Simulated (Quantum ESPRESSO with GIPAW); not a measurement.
# SiS2: reducing one 29Si shielding tensor by hand

A GIPAW calculation (PBEsol, plane-wave PAW, Quantum ESPRESSO with GIPAW in a patched development version; no macroscopic shape term) gives this shielding tensor, in ppm and Cartesian axes, for one Si site of SiS2 (atom 9; SiS4; site symmetry 1):

```
    314.79       11.97      -40.83
      9.37      283.55      -10.70
    -51.23      -68.40      349.83
```

The cell is the P2_1/c form of a database entry, atoms relaxed, static and at 0 K.

**Task.** Find the isotropic shielding, the principal values, span and skew, and the reduced anisotropy and asymmetry.

1. The isotropic value is a third of the trace: (314.79 + 283.55 + 349.83) / 3 = 316.1 ppm.

2. Line positions depend to first order on the symmetric part alone, (σ + σᵀ)/2. The antisymmetric part, at most 28.9 ppm here, drops out. Less the isotropic value, the symmetric part is

```
     -1.27       10.67      -46.03
     10.67      -32.51      -39.55
    -46.03      -39.55       33.77
```

3. For this traceless matrix D, let p = tr(D²)/6 = 1632 and q = det(D)/2 = 53625. With φ = arccos(q / p^(3/2)) / 3 = 11.86°, the eigenvalues are 2√p cos(φ + 120°·m): 79.1, -25.2 and -53.9. So σ11 = 262.1, σ22 = 290.9 and σ33 = 395.1 ppm.

4. Span Ω = σ33 − σ11 = 133.0 ppm. Skew κ = 3(σ_iso − σ22)/Ω = 0.57.

5. In the Haeberlen order, zz is the value farthest from σ_iso (395.1), yy the nearest (290.9). The reduced anisotropy is σ_zz − σ_iso = 79.1 ppm and η = (σ_yy − σ_xx)/(σ_zz − σ_iso) = 0.36.

6. From the shielding alone, a static powder pattern of a rigid site is 133.0 ppm wide, with its peak 104.2 ppm from the most shielded edge.

Measured cost of this study's runs, whether or not they are used above (PBEsol, SiS2, 12 atoms, k-mesh 4×3×4, cutoff 55 Ry), all on 4 MPI ranks of Arm Neoverse V2, shared host:

| program | run | wall time |
| --- | --- | --- |
| Quantum ESPRESSO's pw.x | SCF | 75 s |
| Quantum ESPRESSO's gipaw.x | NMR shieldings | 18 min |

Each time is that of one step. Some steps read the files of earlier runs, which need not all be listed here.

[Banner, clock, file and message-heading lines were taken out of the pw.x and gipaw.x logs.]

[Logs are printed without paths, hosts, clocks, repeated set-up lines and the standing remarks that a program may print on its own settings, such as how far it seeks lower states.]

[Hosts, paths, dates, database ids (printed as entryN), source tags and the programs' standing remarks are cut or masked in the printed files.]

[This study's Quantum ESPRESSO runs used a patched development version (8.0dev).]
